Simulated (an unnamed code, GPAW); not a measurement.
**Energy-loss spectra of Ga2SO (model structure) at finite momentum**

What would EELS show for Ga2SO (model structure) at finite q? The cell was made here by substitution or stacking, whether or not such a phase is known. The cell is first relaxed with the unnamed code.

Main program and level: GPAW 26.7.0; DFT, RPBE, plane-wave PAW (GPAW data sets), scalar-relativistic, RPA, finite momentum transfer.

## 1. The structure

The cell holds 4 atoms: 2 Ga, 1 S and 1 O. Cell: a = 3.325 Å, b = 3.325 Å, c = 32.229 Å, α = 90.0°, β = 90.0°, γ = 60.0°. The S of the upper face replaced by O in a single layer of GaS. Vacuum lies along c. The height across the vacuum is the one that the program set for its solve, not the one typed.

## 2. Relaxation

The structure was built or cut out here, so it is relaxed before any spectrum is computed.

This step: DFT, RPBE, plane-wave PAW, default files, scalar-relativistic, relaxation (unnamed code).

input.yaml

```yaml
crystal:
  lattice:
    - [3.325040606, -2.9e-09, 0.0]
    - [1.6625203055, 2.879569632, 0.0]
    - [0.0, 0.0, 20.56739631]
  atoms:
    - { symbol: Ga, position: [0.6666666667, 0.6666666667, 0.55464821] }
    - { symbol: Ga, position: [0.6666666667, 0.6666666667, 0.44535179] }
    - { symbol: S, position: [0.3333333333, 0.3333333333, 0.39754954] }
    - { symbol: O, position: [0.0, 0.0, 0.60245046] }
  periodic: [true, true, false]
kpoints:
  mp_grid: { grid: [8, 8, 1] }
scf:
  occupations: { method: fermi_dirac, width: 0.05 }
hamiltonian:
  xc: rpbe
output:
  forces: true
  stress: true
relax:
  f_tol: 0.02
  max_steps: 50
  cell: {}
```

Run with:

```bash
dft run input.yaml --threads 1 --pin off --max-ram 4096MiB --backend cpu --events-out ev --progress --plain --runs-dir out
```

Numbers of over 12 decimals in the logs are rounded to 6 here.

Log:

```text
[...]
cell:  # Å, volume = 325.4181 Å³
    - [3.414563, -2.9712760379714324e-9, 0]
    - [1.707282, 2.957098, 0]
    - [0, 0, 32.228557]
  atoms:
    - { symbol: Ga, position: [0.666667, 0.666667, 0.362883] }
    - { symbol: Ga, position: [0.666667, 0.666667, 0.285071] }
    - { symbol: S, position: [0.333333, 0.333333, 0.247917] }
    - { symbol: O, position: [-9.33464453714557e-18, 0, 0.380475] }
[key lines of the parts left out:]
SCF converged after 8 iterations
Free energy (F): -9053.224658 eV
Fermi energy:    -5.330836 eV
P = ½ c Tr σ = 0.0087 N/m
```

It took 48 s on 1 thread of Arm Neoverse V2, shared host; peak memory 0.46 GiB.

With the open boundary the program solves in a cell lengthened to 32.2 Å along the normal; volumes below are of that cell.

Relaxation path:

| step | energy less that of the first step (eV) | largest force component (eV/Å) | volume (Å³) |
| --- | --- | --- | --- |
| 1 | 0.0000 | 5.2702 | 308.58 |
| 2 | -1.1539 | 1.2504 | 319.13 |
| 3 | -1.2418 | 0.3040 | 320.54 |
| 4 | -1.2496 | 0.0481 | 323.50 |
| 5 | -1.2498 | 0.0017 | 324.60 |
| 6 | -1.2498 | 0.0023 | 324.88 |
| 7* | -1.2555 | 0.0024 | 324.88 |
| 8 | -1.2554 | 0.0006 | 325.42 |
| 9* | -1.2555 | 0.0006 | 325.42 |

Relaxation steps marked * repeat the geometry before them on a plane-wave basis chosen anew for their cell, so energy and pressure can jump there.

Forces are held to the 6 operations that the run works with; a distortion that breaks them can't arise in this run.

| cell as run | before | after | change |
| --- | --- | --- | --- |
| a (Å) | 3.325 | 3.415 | +2.7 % |
| b (Å) | 3.325 | 3.415 | +2.7 % |

The atoms that moved most (Å, along periodic axes as changes of fractional coordinates times the final cell, across vacuum about the mean position):

| atom | dx | dy | dz | length |
| --- | --- | --- | --- | --- |
| Ga1 | 0.000 | 0.000 | 0.288 | 0.288 |
| S3 | 0.000 | 0.000 | -0.187 | 0.187 |
| O4 | 0.000 | 0.000 | -0.129 | 0.129 |
| Ga2 | 0.000 | 0.000 | 0.028 | 0.028 |

Final coordinates:

```cif
data_structure
_symmetry_space_group_name_H-M 'P 1'
_symmetry_Int_Tables_number 1
_cell_length_a 3.4146
_cell_length_b 3.4146
_cell_length_c 32.2286
_cell_angle_alpha 90.000
_cell_angle_beta 90.000
_cell_angle_gamma 60.000
_cell_volume 325.42
loop_
_atom_site_label
_atom_site_type_symbol
_atom_site_fract_x
_atom_site_fract_y
_atom_site_fract_z
_atom_site_occupancy
Ga1 Ga 0.66667 0.66667 0.36288 1
Ga2 Ga 0.66667 0.66667 0.28507 1
S3 S 0.33333 0.33333 0.24792 1
O4 O 0.00000 0.00000 0.38048 1
```

The relaxation ends with a largest force component of 5.9e-4 eV/Å.

## 3. Ground state

First the ground state: is it a metal or has it a gap?

This step: DFT, RPBE, plane-wave PAW (GPAW data sets), scalar-relativistic, ground state (GPAW 26.7.0).

The cell differs from the one that the last finished run ended in (c 32.229 → 20.567 Å).

gs.py

```python
from ase import Atoms
from ase.dft.bandgap import bandgap
from gpaw import GPAW, PW, FermiDirac

atoms = Atoms(['Ga', 'Ga', 'S', 'O'],
              cell=[[3.414563072122, -0.000000002972, 0.000000000000],
                    [1.707281538635, 2.957098361795, 0.000000000000],
                    [0.000000000000, 0.000000000000, 20.567396310000]],
              scaled_positions=[[0.666666666667, 0.666666666667, 0.576290525600],
                                [0.666666666667, 0.666666666667, 0.454360943700],
                                [0.333333333333, 0.333333333333, 0.396142378800],
                                [1.000000000000, 1.000000000000, 0.603857621200]],
              pbc=[True, True, False])
atoms.calc = GPAW(mode=PW(450), xc='RPBE', kpts={'size': (8, 8, 1), 'gamma': True},
                  occupations=FermiDirac(0.05), maxiter=150, txt='gs.txt')
print('energy (eV)', atoms.get_potential_energy())
print('Fermi level (eV)', atoms.calc.get_fermi_level())
print('valence electrons', atoms.calc.get_number_of_electrons())
print('gap (eV)', bandgap(atoms.calc, output=None)[0])
print('direct gap (eV)', bandgap(atoms.calc, direct=True, output=None)[0])
atoms.calc.write('gs.gpw')
```

Run with:

```bash
OMP_NUM_THREADS=1 python gs.py
```

Log:

```text
__  _  _
 | _ |_)|_||  |
 |__||  | ||/\| - 26.7.0

Versions:
  Python: 3.12.14
  ASE:    3.29.0
  Numpy:  2.5.5
  Scipy:  1.18.1
  Libxc:  7.0.0

Input parameters:
  mode=PW(ecut=450.000000),
  kpts=MonkhorstPack(size=(8, 8, 1), gamma=True),
  maxiter=150,
  occupations=Occupations(name='fermi-dirac', width=0.05, fixmagmom=False),
  xc=XC(name='RPBE')

Diagonalizing LCAO Hamiltonian
Converting LCAO to pw mode

[...]
|          2 |        -8.702 |     2.000 |
[...]
|         13 |         3.762 |     0.000 |
|         14 |         4.173 |     0.000 |

Gap: 1.518 eV
Transition (v -> c):
  (s=0, k=0, n=8, [0.00, 0.00, 0.00]) -> (s=0, k=0, n=9, [0.00, 0.00, 0.00])
No difference between direct/indirect transitions
vacuum-level: 3.454  # V

--- standard output ---
energy (eV) -16.620607
Fermi level (eV) -1.910474
valence electrons 18.0
gap (eV) 1.518131
direct gap (eV) 1.518131
[key lines of the parts left out:]
Converged in 11 steps
Free energy:     -16.620607
dipole moment: (-12.337619, -7.123128, 0.021709)  # |e|*Ang
```

Numbers from this step:

- energy: -16.62 eV
- Fermi energy: -1.910 eV
- gap on the k-mesh: 1.518 eV
- direct gap on the mesh: 1.518 eV
- electrons: 18

There is a gap, 1.52 eV on this mesh (points off the mesh can give less).

## 4. Bands for the response

The response needs many more empty bands than the density does.

This step: DFT, RPBE, plane-wave PAW (GPAW data sets), scalar-relativistic, bands at fixed density (GPAW 26.7.0).

nscf.py

```python
from ase.dft.bandgap import bandgap
from gpaw import GPAW, FermiDirac

calc = GPAW('gs.gpw').fixed_density(kpts={'size': (24, 24, 1), 'gamma': True}, nbands=55, convergence={'bands': 49},
                                    occupations=FermiDirac(0.001), txt='nscf.txt')
print('gap (eV)', bandgap(calc, output=None)[0])
print('direct gap (eV)', bandgap(calc, direct=True, output=None)[0])
print('top band over the Fermi level (eV)', min(calc.get_eigenvalues(kpt=k)[48] for k in range(len(calc.get_ibz_k_points()))) - calc.get_fermi_level())
calc.write('full.gpw', mode='all')
```

Run with:

```bash
OMP_NUM_THREADS=1 python nscf.py
```

Log:

```text
Diagonalizing LCAO Hamiltonian
Converting LCAO to pw mode
convergence criteria:
- Maximum integral of absolute [eigenst]ate change: 4e-08 eV^2 / valence electron
maximum number of iterations: 150

SCF iterations
|iter     |      energy | eigst |  dens |
|iter:   1||             | +3.64 |       |
|iter:   2||             | +2.25 |       |
|iter:   3||             | +1.25 |       |
[...]
|iter:  15||             | -6.81 |       |
|iter:  16||             | -7.17 |       |
|iter:  17||             | -7.51c|       |
SCF steps: 17
  __  _  _
 | _ |_)|_||  |
 |__||  | ||/\| - 26.7.0

Versions:
  Python: 3.12.14
  ASE:    3.29.0
  Numpy:  2.5.5
  Scipy:  1.18.1
  Libxc:  7.0.0

Input parameters:
  mode=PW(ecut=450.000000),
  convergence={'bands': 49},
  gpts=array([ 18,  18, 105]),
  kpts=MonkhorstPack(size=(24, 24, 1), gamma=True),
  maxiter=150,
  nbands=55,
  occupations=Occupations(name='fermi-dirac', width=0.001, fixmagmom=False),
  parallel={},
  xc=XC(name='RPBE')

--- standard output ---
gap (eV) 1.518131
direct gap (eV) 1.518131
top band over the Fermi level (eV) 19.319212
```

## 5. Loss at finite momentum

At finite momentum transfer the loss function −Im 1/ε shows plasmons and single-particle transitions.

This step: DFT, RPBE, plane-wave PAW (GPAW data sets), scalar-relativistic, RPA, finite momentum transfer (GPAW 26.7.0).

eels.py

```python
import numpy as np
from gpaw.response.df import DielectricFunction

df = DielectricFunction('full.gpw', frequencies={'type': 'nonlinear', 'domega0': 0.03, 'omega2': 8},
                        ecut=50,
                        eta=0.05,
                        nbands=49,
                        truncation='2D',
                        txt='df.txt')
for i, q_c in enumerate([[0.0416666667, 0.0416666667, 0.0000000000], [0.0833333333, 0.0833333333, 0.0000000000], [0.2083333333, 0.2083333333, 0.0000000000], [0.3333333333, 0.3333333333, 0.0000000000], [0.5000000000, 0.5000000000, 0.0000000000]]):
    df.get_eels_spectrum(xc='RPA', q_c=np.array(q_c), filename=f'eels_{i}.csv')
```

Run with:

```bash
OMP_NUM_THREADS=1 python eels.py
```

Log:

```text
Using integrator: PointIntegrator
NonLinearFrequencyDescriptor(from 0.000 to 40.815 eV, 438 points)
Nonperiodic BCs:  [False False  True]
Using integrator: PointIntegrator
NonLinearFrequencyDescriptor(from 0.000 to 40.815 eV, 438 points)
Nonperiodic BCs:  [False False  True]

Calculating chi0 body with:
    Ground state adapter containing:
    Number of spins: 1
    Number of kpoints: 576
    Number of irreducible kpoints: 61
    Number of completely occupied states: 9
    Number of partially occupied states: 9

    Linear response parametrization:
    q_c: [0.0416666667, 0.0416666667, 0.0]
    Number of frequency points: 438
    Planewave cutoff: 50.0
    Number of bands: 49
    Number of planewaves: 143
    Broadening (eta): 0.05

Integrating chi0 body.

Symmetries of q_c:
    Direct symmetries (Uq -> q): 2
    Indirect symmetries (TUq -> q): 0
In total 2 allowed symmetries.

300 groups of equivalent kpoints. 47.916667% reduction.

Integral kind: spectral function
```

This step gave:

```
centre of weight of the strongest loss peak in the window : 10.07 eV
```

The loss function −Im 1/ε(q,E) has structure finer than the step of the table below, so its rows give means over 1 eV, whole bins alone (the curve runs from 0 to 19.2 eV). Peaks (eV: height): q = 0.09 Å⁻¹ 8.2: 1.51, 9.1: 1.56, 12.3: 1.20, 13.3: 1.10; q = 0.18 Å⁻¹ 11.3: 0.944, 14.0: 1.17; q = 0.44 Å⁻¹ 16.1: 0.736; q = 0.71 Å⁻¹ 18.3: 0.608.

The momentum lies along (0.87, 0.50, 0.00); shown as far as the bands summed reach, 19 eV; for a sheet the height is as the program scales it. Loss function −Im 1/ε(q,E) against energy loss; means over each step:

| energy loss (eV) | q = 0.09 Å⁻¹ | q = 0.18 Å⁻¹ | q = 0.44 Å⁻¹ | q = 0.71 Å⁻¹ | q = 1.06 Å⁻¹ |
| --- | --- | --- | --- | --- | --- |
| 1 | 0.00302 | 0.00125 | 6.3e-4 | 4.5e-4 | 2.3e-4 |
| 2 | 0.0476 | 0.0235 | 0.00982 | 0.00774 | 0.00375 |
| 3 | 0.123 | 0.0624 | 0.0254 | 0.0146 | 0.00956 |
| 4 | 0.212 | 0.104 | 0.0616 | 0.0491 | 0.0309 |
| 5 | 0.237 | 0.122 | 0.0537 | 0.0372 | 0.0410 |
| 6 | 0.399 | 0.171 | 0.0758 | 0.0534 | 0.0381 |
| 7 | 0.744 | 0.290 | 0.102 | 0.0754 | 0.0534 |
| 8 | 1.17 | 0.455 | 0.163 | 0.109 | 0.0806 |
| 9 | 1.41 | 0.726 | 0.268 | 0.168 | 0.0990 |
| 10 | 1.26 | 0.800 | 0.288 | 0.186 | 0.123 |
| 11 | 1.15 | 0.868 | 0.320 | 0.198 | 0.154 |
| 12 | 1.05 | 0.891 | 0.369 | 0.209 | 0.160 |
| 13 | 0.973 | 0.980 | 0.430 | 0.247 | 0.164 |
| 14 | 0.756 | 1.08 | 0.562 | 0.313 | 0.198 |
| 15 | 0.515 | 0.771 | 0.694 | 0.391 | 0.237 |
| 16 | 0.400 | 0.636 | 0.707 | 0.453 | 0.234 |
| 17 | 0.300 | 0.461 | 0.673 | 0.493 | 0.279 |
| 18 | 0.244 | 0.385 | 0.677 | 0.564 | 0.299 |

## 6. Summary of results

```
centre of weight of the strongest loss peak in the window (loss at finite momentum, q = 0.09 per Å) : 10.1 eV
```

**Reading.** At q = 0.09 Å⁻¹ the loss function has distinct maxima near 8.2 eV, 9.1 eV, 12.2 eV and 13.3 eV. Heights and fine structure depend on the k-mesh and the broadening typed. The window ends at 19 eV, and stronger loss can lie above it. Excitons are missing, and the RPBE gap shifts the onset of loss.

[Machine, clock and banner lines and Python warnings are left out of the logs.]

[Logs are printed without paths, hosts, clocks, repeated set-up lines and the standing remarks that a program may print on its own settings, such as how far it seeks lower states.]

[Hosts, paths, dates, database ids (printed as entryN), source tags and the programs' standing remarks are cut or masked in the printed files.]
